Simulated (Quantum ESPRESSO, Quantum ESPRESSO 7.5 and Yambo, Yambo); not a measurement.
## CaS (Oldhamite): G0W0 on several meshes in Yambo

Aim: the GW shift of CaS (Oldhamite) against the k mesh.

Program: Quantum ESPRESSO 7.5 and Yambo 5.3.0. Level of theory: PBE and many-body steps on it, plane waves. Results are calculated unless marked as measured.

The database entry behind the starting cell differs from later determinations by our own check (0.1 to 0.3 % short, probably kX units), so it need not match the best structure at ambient conditions.

## (1) Set-up

Symmetry: Fm-3m, No. 225, cubic system. Conventional cell: a = 5.686 Å, b = 5.686 Å, c = 5.686 Å, α = 90.00°, β = 90.00°, γ = 90.00°. Nearest to Ca lie 6 S at 2.84 Å. Nearest to S lie 6 Ca at 2.84 Å. Farther neighbours and most contacts between anions are not listed.

Coordinates:

```cif
data_structure
_symmetry_space_group_name_H-M 'Fm-3m'
_symmetry_Int_Tables_number 225
_cell_length_a 5.6860
_cell_length_b 5.6860
_cell_length_c 5.6860
_cell_angle_alpha 90.000
_cell_angle_beta 90.000
_cell_angle_gamma 90.000
_cell_volume 183.83
loop_
_atom_site_label
_atom_site_type_symbol
_atom_site_symmetry_multiplicity
_atom_site_Wyckoff_symbol
_atom_site_fract_x
_atom_site_fract_y
_atom_site_fract_z
_atom_site_occupancy
Ca1 Ca 4 a 0.00000 0.00000 0.00000 1
S1 S 4 b 0.50000 0.00000 0.00000 1
```

The cell and positions come from the Crystallography Open Database and are kept as given unless a step says otherwise.

## (2) Empty states on the mesh, 4×4×4 mesh, 550 bands

This step: Quantum ESPRESSO 7.5; DFT, PBE, plane waves, norm-conserving pseudopotentials.

The sums over transitions need many empty states on a uniform mesh; this step solves for them.

The input, pw.in:

```
&control
  calculation = 'nscf'
  prefix = 'x'
  outdir = 'o'
  pseudo_dir = 'pseudo'
/
&system
  ibrav = 0
  nat = 2
  ntyp = 2
  ecutwfc = 56.0
  nbnd = 550
  force_symmorphic = .true.
/
&electrons
  conv_thr = 1e-9
  electron_maxstep = 80
  diago_full_acc = .true.
  diago_thr_init = 5e-6
/
ATOMIC_SPECIES
  Ca 40.078 Ca.upf
  S 32.06 S.upf
CELL_PARAMETERS angstrom
  -0.0000000000 2.8430000000 2.8430000000
  2.8430000000 0.0000000000 2.8430000000
  2.8430000000 2.8430000000 0.0000000000
ATOMIC_POSITIONS crystal
  Ca 0.0000000000 0.0000000000 0.0000000000
  S 0.5000000000 0.5000000000 0.5000000000
K_POINTS automatic
  4 4 4 0 0 0
```

The run is started by

```
OMP_NUM_THREADS=1 mpirun -n 4 pw.x -nk 4 -in pw.in > pw.out
```

The program printed:

```text
Program PWSCF v.7.5 starts

     This program is part of the open-source Quantum ESPRESSO suite
     for quantum simulation of materials; please cite
         "P. Giannozzi et al., J. Phys.:Condens. Matter 21 395502 (2009);
         "P. Giannozzi et al., J. Phys.:Condens. Matter 29 465901 (2017);
         "P. Giannozzi et al., J. Chem. Phys. 152 154105 (2020);
     in publications or presentations arising from this work. More details at

     Atomic positions and unit cell read from directory:
     o/x.save/

     Message from routine setup:
[...]
67.6120  69.7324  70.0831  70.0831  73.8433  73.8433  73.9184  73.9184
     [... 57 further rows ...]
   287.2896 287.9618 287.9618 288.0088 288.0088 288.4684 288.4807 290.6562
   293.6130 293.6130 294.3208 294.4125 294.4125 294.8211

          k = 0.3536 0.0000 0.0000 (  2181 PWs)   bands (ev):

     [... further k-points ...]

     highest occupied, lowest unoccupied level (ev):     6.0894    8.4427

     XML data file, pseudopotentials, collected wavefunctions

=------------------------------------------------------------------------------=
   JOB DONE.
=------------------------------------------------------------------------------=
```

Wall time 58 s (4 MPI ranks of Intel Xeon Platinum 8259CL at 2.50GHz (Skylake/Cascade Lake), shared host); peak memory 0.81 GiB.

Numbers from this step:

| Property | Result |
| --- | --- |
| gap | 2.353 eV |
| k of the valence top | 0, 0, 0 |
| k of the conduction bottom | 0, -0.5, -0.5 |
| least direct gap | 3.162 eV |
| k points computed | 8 |
| lowest point of the top converged band, above the valence top | 286.2175 eV |

On this mesh the gap is 2.353 eV.

The density comes from a self-consistent run that is not shown.

## (3) Conversion and set-up

This step: Yambo 5.3.0; conversion and set-up on PBE, plane waves, norm-conserving pseudopotentials.

The states are converted to the many-body program's format and the q mesh is built.

The run is started by

```
(cd o/x.save; p2y > p2y.log; mv SAVE ../..); yambo > setup.log
```

The program printed:

```text
 Yambo, version 5.3.0

 [02] CORE Variables Setup
 =========================

  [02.01] Unit cells
  ==================

  Cell kind             :  FCC
  Atoms in the cell     :  Ca  S
  number of Ca atoms    :  1
  number of S  atoms    :  1

  List of atomic masses
  Mass of Ca    :  40.07800
  Mass of S     :  32.06000

  List of atomic coordinates    : [cc]
  Ca1       :  0.000000  0.000000  0.000000  order 1
  S1       :  5.372491  5.372491  5.372491  order 2

  Alat factors          :  5.372491  5.372491  5.372491 [a.u.]
  Direct lattice volume :  310.1396 [a.u.]
[...]
==========================================

 IBZ Q-points                                      :   8
 BZ  Q-points                                      :   64

 K/Q-points units:
 rlu = crystal or reduced units; cc = cartesian coordinates; iku = interal k-units

 Q [1]          [rlu]:  0.000000  0.000000  0.000000
 Q [2]          [rlu]: -0.43180E-17 -0.43180E-17  0.25000
 Q [3]          [rlu]:  0.86360E-17  0.86360E-17 -0.50000
[...]
Q [7]          [rlu]: -0.11187E-15 -0.50000     -0.50000
 Q [8]          [rlu]:  0.250000 -0.500000 -0.250000

  [03.01] X indexes
  =================

   [03.01.01] Sigma indexes
   ========================

 [06] Game Over & Game summary
```

## (4) 4×4×4

G0W0 replaces the xc potential by the self-energy, built once from these orbitals. Only a window of levels is corrected, while the sums run over the empty bands that the input names.

This step: G0W0 on PBE, plane waves, norm-conserving pseudopotentials.

The input, gw2.in:

```
HF_and_locXC
gw0
dyson
ppa
em1d
rim_cut
RandQpts= 1000000
RandGvec= 1 RL
EXXRLvcs= 56 Ry
VXCRLvcs= 224 Ry
Chimod= "HARTREE"
% BndsRnXp
 1 | 229 |
%
NGsBlkXp= 17 Ry
% LongDrXp
 1 | 1 | 1 |
%
% GbndRnge
 1 | 229 |
%
DysSolver= "n"
ExtendOut
PPAPntXp= 27.21138 eV
% QPkrange
 1 | 1 | 7 | 10 |
 7 | 7 | 7 | 10 |
%
```

The run is started by

```
OMP_NUM_THREADS=1 mpirun -n 4 yambo -F gw2.in -J gw2 -C gw2 > gw2.log
```

The program printed:

```text
 Yambo, version 5.3.0

 [02] CORE Variables Setup
 =========================

  [... cell, symmetries and grids as in the set-up ...]

  [02.05] Energies & Occupations
  ==============================

  [X] === General ===
  [X] Electronic Temperature                        :  0.000000  0.000000 [eV K]
  [X] Bosonic    Temperature                        :  0.000000  0.000000 [eV K]
  [X] Finite Temperature mode                       : no
  [X] El. density                                   :  0.34814E+24 [cm-3]
  [X] Fermi Level                                   :  6.089354 [eV]

  [X] === Gaps and Widths ===
  [X] Conduction Band Min                           :  2.353334 [eV]
  [X] Valence Band Max                              :  0.000000 [eV]
  [X] Filled Bands                                  :   8
  [X] Empty Bands                                   :     9   550
  [X] Direct Gap                                    :  3.162367 [eV]
  [X] Direct Gap localized at k                     :   7
  [X] Indirect Gap                                  :  2.353334 [eV]
  [X] Indirect Gap between kpts                     :   1   7
  [X] Last valence band width                       :  1.553289 [eV]
  [X] 1st conduction band width                     :  2.871780 [eV]

 [03] Transferred momenta grid and indexing
 ==========================================

 IBZ Q-points                                      :   8
 BZ  Q-points                                      :   64

 K/Q-points units:
 rlu = crystal or reduced units; cc = cartesian coordinates; iku = interal k-units

 Q [1]          [rlu]:  0.000000  0.000000  0.000000
 Q [2]          [rlu]: -0.43180E-17 -0.43180E-17  0.25000
 Q [3]          [rlu]:  0.86360E-17  0.86360E-17 -0.50000
 Q [4]          [rlu]:  0.55933E-16  0.25000      0.25000
 Q [5]          [rlu]:  0.31078E-16  0.25000      0.50000
 Q [6]          [rlu]:  0.36392E-16  0.25000     -0.25000
 Q [7]          [rlu]: -0.11187E-15 -0.50000     -0.50000
 Q [8]          [rlu]:  0.250000 -0.500000 -0.250000

 [04] Coloumb potential Random Integration (RIM)
 ===============================================

  [04.01] RIM initialization
  ==========================

  * Diagonal components only detected *

  8 x (sBL volume)        :  0.099975 [a.u.]
  sBZ random points       :  1000000
  Points outside the sBZ  :   7987327
  RL volume               :  0.799802 [a.u.]
  Integrated volume       :  0.801071 [a.u.]

  [04.02] RIM integrals
  =====================

  Gamma point sphere radius             :  0.084188 [a.u.]
  Points outside the sphere             :   799513
  [Int_sBZ(q=0) 1/q^2]*(Vol_sBZ)^(-1/3) =:  7.764325
                                 should be <:  7.795600

  Summary of Coulomb integrals for non-metallic bands |Q|[au] RIM/Bare

  Q [1] 0.100000E-4 0.995988 * Q [2] 0.253206 1.066027
  Q [4] 0.292378 1.065367 * Q [6] 0.413484 1.027704
  Q [5] 0.484853 1.020621 * Q [3] 0.506413 1.018189
  Q [7] 0.584755 1.014680 * Q [8] 0.653776 1.011664

 [WARNING] [Xp] User bands 1-229 break level degeneracy

 [05] Dipoles
 ============

  [05.01] Setup: observables and procedures
  =========================================

 [06] Dynamic Dielectric Matrix (PPA)
 ====================================

 [WR./gw2//ndb.pp]---------------------------------------------------------------
  Brillouin Zone Q/K grids (IBZ/BZ)                :    8   64    8   64
  RL vectors                                       :  2733 [WF]
  Coulomb cutoff potential                         : none
  Electronic Temperature                           :  0.000000 [K]
  Bosonic    Temperature                           :  0.000000 [K]
  PPA    diel. fun.  energies                      : Perdew, Burke & Ernzerhof(X)+Perdew, Burke & Ernzerhof(C)
  wavefunctions                                    : Perdew, Burke & Ernzerhof(X)+Perdew, Burke & Ernzerhof(C)
  Global Gauge                                     : length
  X matrix size                                    :   387
  X band range                                     :    1  229
  X e/h energy range                               : -1.000000 -1.000000 [eV]
  X Time ordering                                  : R
  X Hxc Kernel                                     : HARTREE
  X Drude frequency                                :  0.000000  0.000000
  X poles                                          :  100.0000 [o/o]
  RL vectors in the sum                            :  2733
  [r,Vnl] included                                 : yes
  Field direction                                  :  0.577350E-5  0.577350E-5  0.577350E-5
  BZ energy Double Grid                            : no
  BZ energy DbGd points                            : 0
  BZ Q point size factor                           : -1.000000
  X Optical Averaged directions                    : none

 [07] Local Exchange-Correlation + Non-Local Fock
 ================================================

 [VXC] Plane waves :  17477
 [EXS] Plane waves :  2229

 QP @ state[ 1 ] K range:  1  1
 QP @ state[ 1 ] b range:   7  10
 QP @ state[ 2 ] K range:   7   7
 QP @ state[ 2 ] b range:   7  10

 [xc] Functional : Perdew, Burke & Ernzerhof(X)+Perdew, Burke & Ernzerhof(C)
 [xc] LIBXC used to calculate xc functional
  PP Number of Atomic Species                      :  2
  NLCC RL compoments                               :  17477
  PP Number of Atomic Species                      :  2
  NLCC RL compoments                               :  17477

 [xc] E_xc :  -7.463491 [Ha]
      E_xc :  -14.92698 [Ry]

  Local XC kind (lXC) : Perdew, Burke & Ernzerhof(X)+Perdew, Burke & Ernzerhof(C)
  Non-Local XC kind (nlXC) : Hartree-Fock

  Corrections @ K [1] :  [eV]
 <7|nlXC|7> = -16.10279 -0.15358E-17 <7|lXC|7> = -13.12456 -0.18882E-15
 <8|nlXC|8> = -16.10282 -0.13740E-16 <8|lXC|8> = -13.12456  0.000000
 <9|nlXC|9> = -6.219997  0.15698E-17 <9|lXC|9> = -12.19886 -0.47204E-16
 <10|nlXC|10> = -6.219907  0.75760E-18 <10|lXC|10> = -12.19886  0.000000

  Corrections @ K [7] :  [eV]
 <7|nlXC|7> = -15.99165  0.25783E-16 <7|lXC|7> = -12.64876  0.000000
 <8|nlXC|8> = -15.99153  0.24339E-16 <8|lXC|8> = -12.64876  0.000000
 <9|nlXC|9> = -5.458618  0.32078E-18 <9|lXC|9> = -10.19978  0.000000
 <10|nlXC|10> = -8.160663  0.57705E-18 <10|lXC|10> = -15.05940  0.000000

 [08] Dyson equation: Newton solver
 ==================================

  [08.01] G0W0 (W PPA)
  ====================

  [  GW  ] Bands range     :    1  229
  [GW/PPA] G damping       :  0.100000 [eV]

  QP @ state[ 1 ] K range:  1  1
  QP @ state[ 1 ] b range:   7  10
  QP @ state[ 2 ] K range:   7   7
  QP @ state[ 2 ] b range:   7  10

   Sc/G bands                                       :    1  229
   Sc/G damping                                     :  0.100000 ev
   Sc bands terminator                              : no
   Sx RL components                                 :  2229

   QP @ state[ 1 ] K range                          :  1  1
   QP @ state[ 1 ] b range                          :   7  10
   QP @ state[ 2 ] K range                          :   7   7
   QP @ state[ 2 ] b range                          :   7  10
   GF energies kind                                 : Perdew, Burke & Ernzerhof(X)+Perdew, Burke & Ernzerhof(C)
   GF WF`s kind                                     : Perdew, Burke & Ernzerhof(X)+Perdew, Burke & Ernzerhof(C)
   Xs energies kind                                 : Perdew, Burke & Ernzerhof(X)+Perdew, Burke & Ernzerhof(C)
   Xs WF`s kind                                     : Perdew, Burke & Ernzerhof(X)+Perdew, Burke & Ernzerhof(C)

 [11] Game Over & Game summary
```

Hardware: 4 MPI ranks.

This step gave:

```
G0W0 gap on the points computed              : 4.296 eV
starting gap on the mesh                     : 2.353 eV
k of the valence top                         : 0, 0, 0
k of the conduction bottom                   : 0, -0.5, -0.5
least direct G0W0 gap on the computed points : 5.188 eV
Z at the valence top                         : 0.7889
Z at the conduction bottom                   : 0.8242
```

The gap on the mesh goes from 2.35 eV to 4.30 eV, a correction of +1.94 eV.

## (5) Empty states on the mesh, 2×2×2 mesh, 229 bands

This step: Quantum ESPRESSO 7.5; DFT, PBE, plane waves, norm-conserving pseudopotentials.

pw.in: that of step 2 with these lines changed.

```diff
@@ -11,3 +11,3 @@
   ecutwfc = 56.0
-  nbnd = 550
+  nbnd = 229
   force_symmorphic = .true.
@@ -31,2 +31,2 @@
 K_POINTS automatic
-  4 4 4 0 0 0
+  2 2 2 0 0 0
```

The run is started by

```
OMP_NUM_THREADS=1 mpirun -n 4 pw.x -nk 4 -in pw.in > pw.out
```

The program printed:

```text
[banner, memory and clock lines left out]
Program PWSCF v.7.5 starts

     Atomic positions and unit cell read from directory:
     o/x.save/

     Message from routine setup:
     using ibrav=0 with symmetry is DISCOURAGED, use correct ibrav instead

     Message from routine divide_et_impera:
     suboptimal parallelization: some nodes have no k-points

     G-vector sticks info

     bravais-lattice index     =            0
     lattice parameter (alat)  =       7.5979  a.u.
     unit-cell volume          =     310.1396 (a.u.)^3
     number of atoms/cell      =            2
[...]
161.4729 161.4729 161.8383 161.8383 161.8383

          k =-0.3536-0.3536 0.3536 (  2186 PWs)   bands (ev):

[...]
[... 17 further rows ...]
[...]
158.2771 158.2771 158.9812 159.0144 159.3827

          k =-0.7071 0.0000 0.0000 (  2200 PWs)   bands (ev):

[...]
67.5786  71.7986  72.3415  73.0937  73.0937  73.3723  74.9850  74.9850
     [... 17 further rows ...]
   151.6953 152.1738 152.8189 152.8749 152.8749 153.1299 153.5098 155.3534
   155.6751 155.6751 158.3140 158.3140 158.4954

     highest occupied, lowest unoccupied level (ev):     6.0894    8.4427

     XML data file, pseudopotentials, collected wavefunctions
```

The job ended after 6.7 s (4 MPI ranks; peak memory 0.36 GiB; 26 s of CPU time).

This step gave:

```yaml
gap: 2.353 eV
k_of_the_valence_top: 0, 0, 0
k_of_the_conduction_bottom: 0, -0.5, -0.5
least_direct_gap: 3.162 eV
k_points_computed: 3
lowest_point_of_the_top_converged_band_above_the_valence_top: 152.4060 eV
```

On this mesh the gap is 2.353 eV.

(Continued in part 2 of 2.)

[Paths, hosts, dates, memory and timing lines, banners, echoed tables and standing remarks are left out of the program output.]

[Logs are printed without paths, hosts, clocks, repeated set-up lines and the standing remarks that a program may print on its own settings, such as how far it seeks lower states.]

[Runs of the session that timed out or met a known fault of the program may be left out.]

[Hosts, paths, dates, database ids (printed as entryN), source tags and the programs' standing remarks are cut or masked in the printed files.]
